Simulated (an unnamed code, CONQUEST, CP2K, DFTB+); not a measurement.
## DFTB+ on liquid tetramethoxysilane at 280 K (105 atoms): settings against a plane-wave reference

How near does DFTB+ come to plane waves for liquid tetramethoxysilane at 280 K (105 atoms)?

Calculated with DFTB+ 25.1; the method is named at each step.

### Step 1. Starting point

The cell holds 105 atoms: 20 C, 20 O, 5 Si and 60 H. Its edges and angles: a = 10.706 Å, b = 10.706 Å, c = 10.706 Å, α = 90.0°, β = 90.0°, γ = 90.0°. 5 tetramethoxysilane placed at random, at 1.03 g/cm³; overlaps pushed apart, then 10 ps at 430 K with MMFF94 bonds, angles, torsions, charges and radii (Halgren, J. Comput. Chem. 17, 490 (1996)) in harmonic and 12-6 forms. Snapshot after 20 ps at 280 K and fixed volume. Then every atom was moved at random, 0.03 Å r.m.s. a Cartesian component (hydrogen 0.6 of that).

The yardstick, on the same geometry:

```
method                                           : Kohn-Sham DFT, PBE, PAW, plane waves (unnamed code); cutoff 420 eV, Γ point, fermi-dirac smearing of 0.05 eV; PAW set soft_2
r.m.s. force component                           : 1.37 eV/Å
longest force                                    : 6.8 eV/Å
pressure                                         : 3.053 GPa
gap (highest filled to lowest empty level) : 4.969 eV
SCF cycles                                       : 10
time                                             : 9.7 s on 4 threads of Intel Xeon Platinum 8259CL at 2.50GHz (Skylake/Cascade Lake), shared host
CPU time                                         : 35 s
```

### Step 2. GFN2-xTB

Method: GFN2-xTB tight binding, diagonalisation.

Input file dftb_in.hsd:

```
Geometry = GenFormat {
  <<< geo.gen
}
Driver = {}
Hamiltonian = xTB {
  Method = "GFN2-xTB"
  SccTolerance = 1e-06
  MaxSccIterations = 300
  Mixer = Broyden { MixingParameter = 0.2 }
  Filling = Fermi { Temperature [K] = 580 }
  KPointsAndWeights = { 0.0 0.0 0.0 1.0 }
}
Analysis {
  PrintForces = Yes
  MullikenAnalysis = Yes
}
ParserOptions { ParserVersion = 14 }
```

Input file geo.gen:

```
105 F
C O Si H
1 1 0.63400 0.98937 0.30907
2 2 0.56535 0.87905 0.30774
3 3 0.61181 0.74385 0.23722
4 2 0.47673 0.68106 0.18272
5 1 0.42230 0.74490 0.08582
6 2 0.70314 0.77722 0.12350
7 1 0.82596 0.73870 0.13301
8 2 0.66042 0.65334 0.34186
9 1 0.57164 0.59063 0.41817
10 4 0.68926 0.99829 0.22050
11 4 0.57074 0.07160 0.32294
12 4 0.70525 0.99826 0.38282
13 4 0.47118 0.75325 0.00270
14 4 0.39481 0.83006 0.12250
15 4 0.33684 0.68221 0.05884
16 4 0.82415 0.62948 0.14089
17 4 0.86800 0.77257 0.22478
18 4 0.87609 0.76925 0.05738
19 4 0.60465 0.52589 0.48846
20 4 0.50871 0.52903 0.36081
21 4 0.52212 0.67359 0.46377
22 1 0.29863 0.56144 0.73436
23 2 0.43615 0.56979 0.74390
24 3 0.49784 0.46441 0.83311
25 2 0.47076 0.32830 0.76961
26 1 0.56774 0.29124 0.68412
27 2 0.65393 0.49560 0.84389
28 1 0.70335 0.60014 0.77843
29 2 0.43168 0.46278 0.97180
30 1 0.47544 0.35320 0.03514
31 4 0.25998 0.59165 0.82384
32 4 0.27172 0.62727 0.66469
33 4 0.26868 0.47615 0.71167
34 4 0.59213 0.35624 0.60624
35 4 0.64272 0.27541 0.74870
36 4 0.52550 0.20487 0.64509
37 4 0.70973 0.66773 0.84873
38 4 0.79170 0.57913 0.74775
39 4 0.65166 0.62866 0.70181
40 4 0.46911 0.37128 0.13862
41 4 0.41605 0.27529 0.01853
42 4 0.57185 0.32941 0.02955
43 1 0.93470 0.35095 0.89178
44 2 0.99654 0.27423 0.97319
45 3 0.89983 0.16608 0.01957
46 2 0.82988 0.09568 0.89504
47 1 0.71222 0.03689 0.92152
48 2 0.98667 0.04983 0.08527
49 1 0.05522 0.07303 0.19987
50 2 0.80734 0.21782 0.11990
51 1 0.84493 0.31823 0.19690
52 4 0.98599 0.44975 0.88922
53 4 0.94773 0.30820 0.79857
54 4 0.83459 0.37995 0.92515
55 4 0.70334 0.96805 0.83667
56 4 0.72786 0.98222 0.00918
[... 49 atom lines left out ...]
0.0 0.0 0.0
10.70579 0.00000 0.00000
0.00000 10.70579 0.00000
0.00000 0.00000 10.70579
```

The run is started by

```
$ OMP_NUM_THREADS=1 dftb+ > output.txt
```

The program printed:

```text
Reading input file 'dftb_in.hsd'
Parser version: 14
--------------------------------------------------------------------------------
Processed input in HSD format written to 'dftb_pin.hsd'
Starting initialization...
--------------------------------------------------------------------------------
WARNING!
-> Dipole printed for extended system : value printed is not well defined
Mode:                        Static calculation
Self consistent charges:     Yes
SCC-tolerance:                 0.100000E-05
Max. scc iterations:                    300
Shell resolved Hubbard:      Yes
Spin polarisation:           No
Nr. of up electrons:           140.000000
Nr. of down electrons:         140.000000
Periodic boundaries:         Yes
Electronic solver:           Relatively robust
Mixer:                       Broyden mixer
Mixing parameter:                  0.200000
Nr. of chrg. vec. in memory:            300
Max. SCC-cycles:                        300
tblite library version:      0.3.0
-> parametrization:          GFN2-xTB
-> repulsion:                Yes
-> dispersion:               Yes
-> halogen bonding:          No
-> electrostatics:           Yes
   -> isotropic:             Yes
   -> anisotropic:           Yes
   -> third-order:           Yes
Electronic temperature:              0.183675E-02 H      0.499806E-01 eV
Initial charges:             Set automatically (system chrg:   0.000E+00)
Included shells:             C:  s, p
                             O:  s, p
                            Si:  s, p, d
                             H:  s
K-points and weights:           1:  0.000000  0.000000  0.000000     1.000000
K-points in absolute space:     1:  0.000000  0.000000  0.000000
Extra options:
                             Mulliken analysis
                             Force calculation
Force type                   original
--------------------------------------------------------------------------------
***  Geometry step: 0
 iSCC Total electronic   Diff electronic      SCC error
    1   -0.16252968E+03    0.00000000E+00    0.18018141E+01
    2   -0.16455878E+03   -0.16252968E+03    0.11618908E+01
    3   -0.16488685E+03   -0.20291048E+01    0.66965767E+00
    4   -0.16496705E+03   -0.32806532E+00    0.56054091E+00
    5   -0.16525271E+03   -0.80206618E-01    0.23017188E+00
    6   -0.16526915E+03   -0.28565632E+00    0.14021486E+00
    7   -0.16529613E+03   -0.16440141E-01    0.70317856E-01
    8   -0.16530283E+03   -0.26977253E-01    0.27107431E-01
    9   -0.16530309E+03   -0.67056734E-02    0.12813972E-01
   10   -0.16530321E+03   -0.25297203E-03    0.41989561E-02
   11   -0.16530296E+03   -0.12369264E-03    0.47172315E-02
   12   -0.16530297E+03    0.25459700E-03    0.13047435E-02
   13   -0.16530292E+03   -0.10267107E-04    0.66733894E-03
   14   -0.16530291E+03    0.48291097E-04    0.38092335E-03
   15   -0.16530292E+03    0.97469052E-05    0.18145373E-03
   16   -0.16530293E+03   -0.17053105E-04    0.72099708E-04
   17   -0.16530293E+03   -0.52458784E-05    0.39569410E-04
   18   -0.16530293E+03   -0.21936157E-05    0.16974956E-04
   19   -0.16530293E+03   -0.11470089E-05    0.84810842E-05
>> Charges saved for restart in charges.bin
   20   -0.16530293E+03    0.39044505E-06    0.41434839E-05
   21   -0.16530293E+03    0.54377753E-06    0.19414740E-05
>> Charges saved for restart in charges.bin
   22   -0.16530293E+03    0.32265737E-06    0.70321783E-06
Total Energy:                     -164.0018952877 H        -4462.7186 eV
Extrapolated to 0K:               -164.0018952877 H        -4462.7186 eV
Total Mermin free energy:         -164.0018952877 H        -4462.7186 eV
Force related energy:             -164.0018952877 H        -4462.7186 eV
Volume:                              0.828043E+04 au^3   0.122703E+04 A^3
Pressure:                            0.102317E-04 au     0.301027E+09 Pa
```

detailed.out:

```text
Fermi distribution function
Calculation with static geometry
********************************************************************************
 iSCC Total electronic   Diff electronic      SCC error
   22   -0.16530293E+03    0.32265737E-06    0.70321783E-06
********************************************************************************
 Total charge:    -0.00000000
 Atomic gross charges (e)
 Atom           Charge
    1       0.03907279
    2      -0.37218260
    3       0.76027842
    4      -0.38708925
    5       0.02600911
    6      -0.35988128
    7       0.04033848
    8      -0.34457594
    9       0.01950758
   10       0.03400408
   11       0.05015740
   12       0.03909000
[...]
101       0.02840362
  102       0.04607670
  103       0.05218188
  104       0.02838656
  105       0.07186354
Fermi level:                        -0.2688948823 H           -7.3170 eV
Band energy:                      -153.9384929096 H        -4188.8795 eV
TS:                                  0.0000000000 H            0.0000 eV
Band free energy (E-TS):          -153.9384929096 H        -4188.8795 eV
Extrapolated E(0K):               -153.9384929096 H        -4188.8795 eV
Input / Output electrons (q):    280.0000000000    280.0000000000
Energy H0:                        -165.8331522895 H        -4512.5497 eV
Energy SCC:                          0.5302200589 H           14.4280 eV
Total Electronic energy:          -165.3029322306 H        -4498.1216 eV
Repulsive energy:                    1.4499254951 H           39.4545 eV
Total energy:                     -164.0018952877 H        -4462.7186 eV
Extrapolated to 0:                -164.0018952877 H        -4462.7186 eV
Total Mermin free energy:         -164.0018952877 H        -4462.7186 eV
Force related energy:             -164.0018952877 H        -4462.7186 eV
Non-constrained calculation
SCC converged
Total Forces
    1      0.013987207371      0.026371078993     -0.011261410688
    2      0.008270630672     -0.022364294481     -0.007839601205
    3     -0.072127591129      0.033495879699     -0.008993593512
    4      0.057066478348      0.001781912396      0.022451855127
    5     -0.064890427187     -0.049708262642     -0.006458776512
    6     -0.003588789399      0.006501573550     -0.000374248596
    7      0.000701724509     -0.049661537950      0.059892577586
    8      0.021893381834     -0.040301990452      0.021109791611
    9     -0.032836225370      0.015038127769      0.002521591698
   10     -0.012610574443      0.004685553529      0.009674996557
   11      0.005480915226     -0.014854202769     -0.008008326361
[...]
101      0.007968636659      0.009156864379      0.000173669139
  102      0.021219661472      0.006128449197     -0.000641355356
  103     -0.009802137043      0.013452298771     -0.008841264885
  104     -0.000919947390      0.002579531301      0.026866926532
  105     -0.016215455967      0.011465662153      0.004213564866
Total stress tensor
     -0.000008702918     -0.000042056139     -0.000014239081
     -0.000042056139     -0.000004730848     -0.000023964920
     -0.000014239081     -0.000023964920      0.000044128831
Total lattice derivs
      0.003562050095      0.017213314616      0.005827966660
      0.017213314616      0.001936306336      0.009808691855
      0.005827966660      0.009808691855     -0.018061654787
Maximal derivative component:        0.109361E+00 au
Volume:                              0.828043E+04 au^3
Pressure:                            0.102317E-04 au     0.301027E+09 Pa
Warning: dipole moment is not defined absolutely!
Dipole moment:    1.40523534    5.03804070  -11.65904279 au
Dipole moment:    3.57175226   12.80542321  -29.63433325 Debye
```

Banners, paths, timers and routine set-up lines are dropped from the logs unmarked, and long logs keep their key lines alone; longer cuts are marked.

Against the reference:

```yaml
r_m_s_force_component: 1.282 eV/Å
r_m_s_difference_of_force_components: 287.9 meV/Å
longest_difference_of_force_vectors: 1236 meV/Å
force_difference_over_r_m_s_force: 21.01 %
slope_of_forces_against_the_reference_s: 0.9155
correlation_of_force_components: 0.9786
spacing_of_highest_filled_and_lowest_empty_level: 7.458 eV
gap_difference: 2.489 eV
pressure: 0.301 GPa
pressure_difference: -2.752 GPa
```

Length of the force difference by element (eV/Å):

| element | atoms | mean | most |
| --- | --- | --- | --- |
| C | 20 | 0.32 | 0.68 |
| H | 60 | 0.34 | 0.60 |
| O | 20 | 0.83 | 1.2 |
| Si | 5 | 0.46 | 0.56 |

Levels nearest the highest filled one (eV from it): -0.57, -0.51, -0.51, -0.43, -0.40, -0.37, -0.30, -0.28, -0.23, -0.19, -0.13, 0.00, 7.46, 7.63, 7.74, 7.78, 7.90, 8.10, 8.17, 8.18, 8.25, 8.47, 8.52, 8.65.

The surroundings of C70, which bears the longest force, nearest first, numbered as they follow in the input and with coordinates relative to it.

| atom | x | y | z | distance (Å) | bonds | Mulliken charge (e) | Fx | Fy | Fz (eV/Å) |
| --- | --- | --- | --- | --- | --- | --- | --- | --- | --- |
| C70 | 0.00 | 0.00 | 0.00 | 0.00 | 4 | 0.01 | 2.93 | 0.73 | 5.62 |
| H81 | 0.16 | -0.10 | -0.95 | 0.97 | 1 | 0.07 | 0.32 | -0.61 | -5.20 |
| H79 | -0.92 | 0.42 | 0.28 | 1.05 | 1 | 0.07 | -1.02 | 0.83 | 0.29 |
| H80 | 0.94 | 0.64 | 0.34 | 1.19 | 1 | 0.07 | -2.02 | -0.97 | -0.15 |
| O69 | 0.14 | -1.28 | 0.68 | 1.45 | 2 | -0.38 | -0.87 | -0.21 | -0.88 |
| Si66 | -0.72 | -2.53 | -0.01 | 2.63 | 4 | 0.78 | 0.73 | -0.33 | -0.47 |
| O67 | -1.33 | -2.02 | -1.46 | 2.82 | 2 | -0.40 | -0.22 | -0.40 | 1.96 |
| H76 | 0.40 | -1.76 | -2.51 | 3.09 | 1 | 0.05 | 0.59 | 0.18 | 0.01 |
| H32 | 0.40 | -0.48 | 3.09 | 3.15 | 1 | 0.10 | -0.10 | 0.56 | -0.61 |
| H21 | 3.08 | 0.02 | 0.94 | 3.22 | 1 | 0.07 | 0.05 | -1.77 | -0.30 |
| H20 | 2.93 | -1.53 | -0.17 | 3.31 | 1 | 0.05 | 0.24 | 1.13 | 0.29 |
| O4 | 2.59 | 0.10 | -2.07 | 3.32 | 2 | -0.39 | 2.93 | 0.09 | 1.15 |

Forces lie 21 % from the reference's.

(Part 1 of 2 ends here.)

[Also dropped from logs without a mark: logging warnings of Python, and SIESTA's first energy breakdown and zero terms.]

[Logs are printed without paths, hosts, clocks, repeated set-up lines and the standing remarks that a program may print on its own settings, such as how far it seeks lower states.]

[Hosts, paths, dates, database ids (printed as entryN), source tags and the programs' standing remarks are cut or masked in the printed files.]

[The MMFF94 radii named for the starting cell were scaled by 0.96; in molecules described by MMFF94, hydrogen bound to N, O or S took a small fixed 12-6 site in their place.]
